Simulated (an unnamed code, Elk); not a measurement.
**Polarisability and absorbance of two-dimensional SnS2 (model structure)**

Wanted: the polarisability per area and the absorbance of a SnS2 (model structure) sheet. The structure is a model built here, which may or may not match a known phase. The cell is first relaxed with the unnamed code.

Method: DFT, PBE, all-electron APW+lo, Dirac cores, scalar-relativistic bands, independent-particle optical response without local fields, in Elk 11.2.3 (patched build).

**1. The starting structure**

The cell holds 3 atoms: 1 Sn and 2 S. Cell: a = 3.668 Å, b = 3.668 Å, c = 29.711 Å, α = 90.0°, β = 90.0°, γ = 90.0°. All Ge replaced by Sn in a single layer of GeS2. Vacuum lies along c. The height across the vacuum is the one that the program set for its solve, not the one typed.

**2. Relaxation**

Spectra hang on bond lengths, so the cell is first brought to its minimum.

This step: DFT, PBE, plane-wave PAW, default files, scalar-relativistic, relaxation (unnamed code).

Contents of input.yaml:

```yaml
crystal:
  lattice:
    - [3.66805766, 0.0, 0.0]
    - [0.0, 3.66805766, 0.0]
    - [0.0, 0.0, 18.80997154]
  atoms:
    - { symbol: Sn, position: [0.0, 0.5, 0.5] }
    - { symbol: S, position: [0.0, 0.0, 0.57856416] }
    - { symbol: S, position: [0.5, 0.5, 0.42143584] }
  periodic: [true, true, false]
kpoints:
  mp_grid: { grid: [6, 6, 1] }
scf:
  occupations: { method: fermi_dirac, width: 0.05 }
hamiltonian:
  xc: pbe
output:
  forces: true
  stress: true
relax:
  f_tol: 0.02
  max_steps: 50
  cell: {}
```

On the command line:

```bash
$ dft run input.yaml --threads 4 --pin off --max-ram 8192MiB --backend cpu --events-out ev --progress --plain --runs-dir out
```

Numbers of over 12 decimals in the logs are rounded to 6 here.

Output:

```text
Warning: crystal.periodic: the lattice vector that does not repeat stood 0.000° off the slab's normal, 18.810 Å along it as the deck builds it. The run solves the slab on a vector along the normal, 29.711 Å long, with every atom where it was (on the deck's vector they left 15.85 Å outside them, and the widest stretch free of ions among them is 1.48 Å). A fractional position that the run reports is one of the run's ce [...]
crystal.periodic: the lattice vector that does not repeat stood 0.000° off the slab's normal, 18.810 Å along it as the deck builds it. The run solves the slab on a vector along the normal, 29.711 Å long, with every atom where it was (on the deck's vector they left 15.85 Å outside them, and the widest stretch free of ions among them is 1.48 Å). A fractional position that the run reports is one of the run's cell, which [...]
Engine: dft, aarch64-unknown-linux-gnu
Pseudopotentials: kind: paw
Pseudopotential: Sn, paw, valence charge 14, recommended cutoff 420 eV (normal), Sn.paw
Pseudopotential: S, paw, valence charge 6, recommended cutoff 420 eV (normal), S.paw
Functional definition: PBE
  parameter kappa = 0.804
  parameter beta = 0.066725
  exchange = pbe_x(kappa = kappa, mu = beta*pi^2/3)
  correlation = pbe_c(beta = beta)
Crystal: 3 atoms, lattice volume = 399.753 Å³
Basis set: ecut = 420 eV, 7819 PW (Γ), exchange–correlation on 50×50×400 points (8 copies of the dense FFT grid, shifted against one another)
Bands: 17, of which v1, the nominal top of the filled ones, is band 13 counted from 1 (12 counted from 0)
Symmetry: 8 space group operations
Space group: P-4m2 (ITA 115), of the structure as read, at distance tolerance 7.4e-5 Å
k-points: 10 of 36
Non-local potential: Sn, projectors of the file, l = 0: 2, l = 1: 2, l = 2: 2, l = 3: 2
Non-local potential: S, projectors of the file, l = 0: 2, l = 1: 2, l = 2: 2
PAW form: soft (Blöchl's): semilocal exchange-correlation on the pseudo side does not see the compensation charge
PAW one-centre angular grid: Sn, 590 points (default); XC on 64 Gauss nodes
PAW one-centre angular grid: S, 110 points (default); XC on 64 Gauss nodes
Initial density: superposition of atomic densities (neutral atoms: chi_scale 0, normalization atom), corrected by the library's trained network
Initial wavefunctions: pseudopotential atomic-orbital guess
Functional: x = pbe(κ = 0.804, μ = 0.219515), c = pbe(β = 0.066725)
SCF iter   1: F=—  HF=-7829.052467 eV  |F-HF|=—  |Δ(HF+E_count)|=         —  Δρ=6.12e-4  dr2=2.47e-3  ethr=1.77e-3  ⟨swp⟩=13.1  Hψ=1589  notcnv=0
preconditioner: auto → Resta (q_TF=auto, 1.730 Å⁻¹)  ε∞=1.6  [insulator: Δε(μ)=1.805 eV  Ē_g=9.773 eV  σ=0.050 eV  W_gap=1.00  n_scr=28 (ndim 8)  ℏωp=7.4 eV  f_vac=0.777  D(μ)=0.00/eV (n_scr^D=0)  ε∞_Penn≈1.6  vacuum switching on, ρ_ref=6.9e-3 e/Å³]
SCF iter   2: F=—  HF=-7829.052596 eV  |F-HF|=—  |Δ(HF+E_count)|=   1.29e-4  Δρ=3.27e-4  dr2=4.87e-4  ethr=9.49e-6  ⟨swp⟩=3.9  Hψ=506  notcnv=0
SCF iter   3: F=—  HF=-7829.053189 eV  |F-HF|=—  |Δ(HF+E_count)|=   5.94e-4  Δρ=1.29e-4  dr2=8.87e-5  ethr=1.87e-6  ⟨swp⟩=2.3  Hψ=250  notcnv=0
SCF iter   4: F=—  HF=-7829.053439 eV  |F-HF|=—  |Δ(HF+E_count)|=   2.50e-4  Δρ=3.94e-5  dr2=1.15e-5  ethr=3.41e-7  ⟨swp⟩=3.8  Hψ=388  notcnv=0
SCF iter   5: F=—  HF=-7829.053451 eV  |F-HF|=—  |Δ(HF+E_count)|=   1.24e-5  Δρ=1.51e-5  dr2=9.09e-7  ethr=4.42e-8  ⟨swp⟩=2.8  Hψ=327  notcnv=0
SCF iter   6: F=-7829.053452 eV  HF=-7829.053452 eV  |F-HF|=2.76e-8  |Δ(HF+E_count)|=   6.37e-7  Δρ=2.30e-6  dr2=3.08e-8  ethr=3.85e-10  ⟨swp⟩=5.3  Hψ=948  notcnv=0
SCF 1 converged in 6 iterations: F = -7829.053452 eV  dr2 = 3.08e-8
  greatest PAW one-centre occupation: 0.992 electrons in one spin orbital (limit 2), on the Sn atom at site 0 (counted from 0), in its partial waves of l = 2
relax step   1: F+E_penalty+E_count = -7829.05345213 eV  Δ(F+E_penalty+E_count) = +0.000e0 eV  max|allowed force component| = 1.281e0 eV/Å  Δτ_max = 0.0000 Å  P = +3.892 N/m  Ω = 399.753 Å³  fix = [c, alpha, beta]  reactions: c +0.000 N/m  (6 SCF iters, dr2 threshold 1.00e-7 eV, accepted)
Crystal: 3 atoms, lattice volume = 411.076 Å³
Basis set: ecut = 420 eV, 8059 PW (Γ), exchange–correlation on 50×50×400 points (8 copies of the dense FFT grid, shifted against one another)
Initial density: handed on by an earlier stage of this run
Initial wavefunctions: those handed on with the density
iter 1 solved again at ethr=1.55e-4 eV; its pass at ethr=3.10e-3 eV (dr2=4.04e-2 eV) is discarded
SCF iter   1: F=—  HF=-7829.216394 eV  |F-HF|=—  |Δ(HF+E_count)|=         —  Δρ=2.57e-3  dr2=4.13e-2  ethr=1.55e-4  ⟨swp⟩=2.0  Hψ=1464  notcnv=0
preconditioner: auto → Resta (q_TF=auto, 1.722 Å⁻¹)  ε∞=1.6  [insulator: Δε(μ)=1.461 eV  Ē_g=9.254 eV  σ=0.050 eV  W_gap=1.00  n_scr=28 (ndim 8)  ℏωp=7.3 eV  f_vac=0.770  D(μ)=0.00/eV (n_scr^D=0)  ε∞_Penn≈1.6  vacuum switching on, ρ_ref=6.2e-3 e/Å³]
SCF iter   2: F=—  HF=-7829.205295 eV  |F-HF|=—  |Δ(HF+E_count)|=   1.11e-2  Δρ=1.04e-3  dr2=4.02e-3  ethr=1.55e-4  ⟨swp⟩=2.3  Hψ=270  notcnv=0
SCF iter   3: F=—  HF=-7829.205182 eV  |F-HF|=—  |Δ(HF+E_count)|=   1.13e-4  Δρ=4.64e-4  dr2=8.11e-4  ethr=1.55e-5  ⟨swp⟩=2.6  Hψ=274  notcnv=0
SCF iter   4: F=—  HF=-7829.205197 eV  |F-HF|=—  |Δ(HF+E_count)|=   1.43e-5  Δρ=1.52e-4  dr2=8.21e-5  ethr=3.12e-6  ⟨swp⟩=2.5  Hψ=242  notcnv=0
SCF iter   5: F=—  HF=-7829.205111 eV  |F-HF|=—  |Δ(HF+E_count)|=   8.57e-5  Δρ=3.19e-5  dr2=3.20e-6  ethr=3.16e-7  ⟨swp⟩=3.0  Hψ=286  notcnv=0
SCF iter   6: F=-7829.205114 eV  HF=-7829.205114 eV  |F-HF|=6.85e-8  |Δ(HF+E_count)|=   2.95e-6  Δρ=4.83e-6  dr2=1.06e-7  ethr=1.15e-9  ⟨swp⟩=5.1  Hψ=952  notcnv=0
SCF 2 converged in 6 iterations: F = -7829.205114 eV  dr2 = 1.06e-7
relax step   2: F+E_penalty+E_count = -7829.20511401 eV  Δ(F+E_penalty+E_count) = -1.517e-1 eV  max|allowed force component| = 2.414e-1 eV/Å  Δτ_max = 0.1047 Å  P = +0.611 N/m  Ω = 411.076 Å³  energy of the carried Pulay correction = -5.739e-4 eV  fix = [c, alpha, beta]  reactions: c +0.000 N/m  (6 SCF iters, dr2 threshold 3.00e-7 eV, accepted)
Crystal: 3 atoms, lattice volume = 421.251 Å³
Basis set: ecut = 420 eV, 8187 PW (Γ), exchange–correlation on 50×50×400 points (8 copies of the dense FFT grid, shifted against one another)
iter 1 solved again at ethr=1.38e-5 eV; its pass at ethr=3.10e-3 eV (dr2=3.58e-3 eV) is discarded
SCF iter   1: F=—  HF=-7829.223999 eV  |F-HF|=—  |Δ(HF+E_count)|=         —  Δρ=9.09e-4  dr2=3.82e-3  ethr=1.38e-5  ⟨swp⟩=3.0  Hψ=1473  notcnv=0
preconditioner: auto → Resta (q_TF=auto, 1.715 Å⁻¹)  ε∞=1.6  [insulator: Δε(μ)=1.429 eV  Ē_g=9.287 eV  σ=0.050 eV  W_gap=1.00  n_scr=28 (ndim 8)  ℏωp=7.2 eV  f_vac=0.774  D(μ)=0.00/eV (n_scr^D=0)  ε∞_Penn≈1.6  vacuum switching on, ρ_ref=6.3e-3 e/Å³]
SCF iter   2: F=—  HF=-7829.223111 eV  |F-HF|=—  |Δ(HF+E_count)|=   8.88e-4  Δρ=4.13e-4  dr2=6.50e-4  ethr=1.38e-5  ⟨swp⟩=2.6  Hψ=254  notcnv=0
SCF iter   3: F=—  HF=-7829.223009 eV  |F-HF|=—  |Δ(HF+E_count)|=   1.02e-4  Δρ=1.55e-4  dr2=2.00e-4  ethr=2.50e-6  ⟨swp⟩=3.5  Hψ=318  notcnv=0
SCF iter   4: F=—  HF=-7829.222861 eV  |F-HF|=—  |Δ(HF+E_count)|=   1.48e-4  Δρ=3.58e-5  dr2=3.65e-6  ethr=7.67e-7  ⟨swp⟩=2.0  Hψ=226  notcnv=0
SCF iter   5: F=-7829.222863 eV  HF=-7829.222864 eV  |F-HF|=9.78e-8  |Δ(HF+E_count)|=   2.25e-6  Δρ=6.99e-6  dr2=2.35e-7  ethr=1.15e-9  ⟨swp⟩=5.7  Hψ=975  notcnv=0
SCF 3 converged in 5 iterations: F = -7829.222863 eV  dr2 = 2.35e-7
relax step   3: F+E_penalty+E_count = -7829.22286342 eV  Δ(F+E_penalty+E_count) = -1.775e-2 eV  max|allowed force component| = 2.988e-2 eV/Å  Δτ_max = 0.0343 Å  P = +0.242 N/m  Ω = 421.251 Å³  energy of the carried Pulay correction = -1.076e-3 eV  fix = [c, alpha, beta]  reactions: c +0.000 N/m  (5 SCF iters, dr2 threshold 3.00e-7 eV, accepted)
[...]
relax step   4: F+E_penalty+E_count = -7829.22412431 eV  Δ(F+E_penalty+E_count) = -1.261e-3 eV  max|allowed force component| = 4.864e-3 eV/Å  Δτ_max = 0.0096 Å  P = +0.037 N/m  Ω = 425.466 Å³  energy of the carried Pulay correction = -1.281e-3 eV  fix = [c, alpha, beta]  reactions: c +0.000 N/m  (5 SCF iters, dr2 threshold 8.69e-8 eV, accepted)
Basis set: ecut = 420 eV, 8267 PW (Γ), exchange–correlation on 54×54×400 points (8 copies of the dense FFT grid, shifted against one another)
Initial wavefunctions: pseudopotential atomic-orbital guess (no wavefunctions were taken with the density)
iter 1 solved again at ethr=1.91e-6 eV; its pass at ethr=3.10e-3 eV (dr2=4.97e-4 eV) is discarded
SCF iter   1: F=—  HF=-7829.225403 eV  |F-HF|=—  |Δ(HF+E_count)|=         —  Δρ=2.41e-5  dr2=4.04e-7  ethr=1.91e-6  ⟨swp⟩=3.9  Hψ=2012  notcnv=0
eigensolver tolerance schedule: the retry pair's looser diagonalisation over-reported the residual by 1227.54 of it (diagonalisation noise at 3.11 of the residual, at the tolerance the schedule requests for it); recorded, not acted on — ethr = c·dr2/N_el stays at c = 1.0e-1
preconditioner: auto → Resta (q_TF=auto, 1.712 Å⁻¹)  ε∞=1.6  [insulator: Δε(μ)=1.428 eV  Ē_g=9.278 eV  σ=0.050 eV  W_gap=1.00  n_scr=28 (ndim 8)  ℏωp=7.2 eV  f_vac=0.774  D(μ)=0.00/eV (n_scr^D=0)  ε∞_Penn≈1.6  vacuum switching on, ρ_ref=6.2e-3 e/Å³]
SCF iter   2: F=—  HF=-7829.225302 eV  |F-HF|=—  |Δ(HF+E_count)|=   1.01e-4  Δρ=1.14e-5  dr2=8.97e-8  ethr=1.55e-9  ⟨swp⟩=4.4  Hψ=484  notcnv=0
SCF iter   3: F=—  HF=-7829.225305 eV  |F-HF|=—  |Δ(HF+E_count)|=   2.81e-6  Δρ=3.35e-6  dr2=7.45e-9  ethr=3.45e-10  ⟨swp⟩=2.3  Hψ=271  notcnv=0
SCF iter   4: F=—  HF=-7829.225305 eV  |F-HF|=—  |Δ(HF+E_count)|=   4.86e-7  Δρ=4.07e-7  dr2=1.64e-9  ethr=2.86e-11  ⟨swp⟩=2.7  Hψ=332  notcnv=0
SCF iter   5: F=—  HF=-7829.225305 eV  |F-HF|=—  |Δ(HF+E_count)|=  7.72e-10  Δρ=1.76e-7  dr2=9.10e-11  ethr=6.31e-12  ⟨swp⟩=2.8  Hψ=276  notcnv=0
SCF iter   6: F=-7829.225305 eV  HF=-7829.225305 eV  |F-HF|=3.04e-10  |Δ(HF+E_count)|=  5.19e-10  Δρ=2.57e-8  dr2=4.21e-12  ethr=1.00e-12  ⟨swp⟩=9.2  Hψ=1041  notcnv=0
SCF 5 converged in 6 iterations: F = -7829.225305 eV  dr2 = 4.21e-12
relax step   5: F+E_penalty+E_count = -7829.22530515 eV  Δ(F+E_penalty+E_count) = -1.181e-3 eV  max|allowed force component| = 3.789e-3 eV/Å  Δτ_max = 0.0000 Å  P = +0.036 N/m  Ω = 425.466 Å³  fix = [c, alpha, beta]  reactions: c +0.000 N/m  stress off target by 3.61e-2 N/m on what of the cell is left free  SCF on the basis re-selected at this cell (its energy is not comparable with the rows above)  (6 SCF iters)
basis re-selected at this cell: Δ(F+E_penalty+E_count) = -1.181e-3 eV, ΔP = -0.001 N/m vs the last step (what re-selecting the basis moved, of the pressure what is left beyond the Pulay correction that the steps carried, after the strain that the cell walked since its last selection, with what the two solves' SCF thresholds leave and, on support functions, any second-order correction that the steps lacked; it is no measure of the basis error at this ecutwfc). The dense FFT grid was sized anew with the basis: this SCF ran on 27×27×200 points, the steps before it on 25×25×200, so part of this shift can come from that change (see relax.cell in the input reference). [rest of the remark cut]
SCF converged after 6 iterations
Free energy (F): -7829.225305 eV
Harris-Foulkes:  -7829.225305 eV  (|F-HF|=3.04e-10)
Internal energy: -7829.225305 eV  (E = F + TS)
E sigma→0 (E₀):  -7829.225305 eV
Entropy (-TS):   -0.000000 eV (-0.000 meV/atom)
Fermi energy:    -5.374577 eV
--- Per-component energies (eV) ---
  E_band       = -453.654493
  E_kinetic    = 397.580877
  E_local      = -27430.866660  (includes V_loc(G=0)·N_el)
  E_nonlocal   = 26.598536
  E_hartree    = 13596.491588
  E_xc         = -573.536677
  E_vxc        = -266.906857  (∫ρ·V_xc dr)
  E_paw        = -5341.964063  (= ΣΔE_a)
  E_vpaw       = -373.043585  (= ΣTr[D̂ρ^β])
  E_aug_tail   = 0.000003  (compensation charges beyond the density's cutoff)
  E_ewald      = 11496.471092
  E_smearing   = -0.000000  (= −TS)
  E_closure    = -0.000000  (closes the sum)
  Σ components = -7829.225305   (vs F -7829.225305, Δ=0.00e0)
--- Forces (eV/Å), atoms counted from 1 ---
  atom   1  Sn     0.00000000     0.00000000    -0.00000000
  atom   2  S      0.00000000     0.00000000     0.00378948
  atom   3  S      0.00000000    -0.00000000    -0.00378948
  max |Σ_I F_I| component: 2.80e-16 eV/Å
--- 2D stress c σ (N/m, compression-positive) ---
        0.036089       0.000000       0.000000
        0.000000       0.036089       0.000000
        0.000000       0.000000       0.000000
  P = ½ c Tr σ = 0.0361 N/m
--- Relaxed structure (4 steps of the walk, 4 accepted, 1 SCFs on fresh bases) ---
  F+E_penalty+E_count = -7829.22530515 eV   max|allowed force component| = 3.789e-3 eV/Å   (the final SCF, on the basis selected at the relaxed cell)
  cell:  # Å, volume = 425.4664 Å³
    - [3.784189, 0.0, 0]
    - [0.0, 3.784189, 0.0]
    - [0, 0.0, 29.711158]
  atoms:
    - { symbol: Sn, position: [0, 0.500000, 0.316547] }
    - { symbol: S, position: [0, 0.0, 0.368333] }
    - { symbol: S, position: [0.500000, 0.500000, 0.264762] }
```

Wall time 6.8 s (4 threads of Arm Neoverse V2, shared host); peak memory 0.58 GiB; 24 s of CPU time.

With the open boundary the program solves in a cell lengthened to 29.7 Å along the normal; volumes below are of that cell.

Relaxation path:

```
step  energy less that of the first step (eV)  largest force component (eV/Å)  volume (Å³)
   1                                   0.0000                          1.2809       399.75
   2                                  -0.1517                          0.2414       411.08
   3                                  -0.1694                          0.0299       421.25
   4                                  -0.1707                          0.0049       425.47
  5*                                  -0.1719                          0.0038       425.47
```

Relaxation steps marked * repeat the geometry before them on a plane-wave basis chosen anew for their cell, so energy and pressure can jump there.

Forces are held to the 8 operations that the run works with; a distortion that breaks them can't arise in this run.

```
cell as run  before  after  change
      a (Å)   3.668  3.784  +3.2 %
      b (Å)   3.668  3.784  +3.2 %
```

The atoms that moved most (Å, along periodic axes as changes of fractional coordinates times the final cell, across vacuum about the mean position):

```
atom     dx     dy      dz  length
  S2  0.000  0.000   0.061   0.061
  S3  0.000  0.000  -0.061   0.061
```

Final coordinates:

```xyz
3
Lattice="3.7842 0.0000 0.0000 0.0000 3.7842 0.0000 0.0000 0.0000 29.7112" Properties=species:S:1:pos:R:3
Sn    0.0000    1.8921    9.4050
S     0.0000    0.0000   10.9436
S     1.8921    1.8921    7.8664
```

The relaxation ends with a largest force component of 0.0038 eV/Å.

[end of part 1 of 3]

[Machine, clock and banner lines and Python warnings are left out of the logs.]

[Logs are printed without paths, hosts, clocks, repeated set-up lines and the standing remarks that a program may print on its own settings, such as how far it seeks lower states.]

[Hosts, paths, dates, database ids (printed as entryN), source tags and the programs' standing remarks are cut or masked in the printed files.]
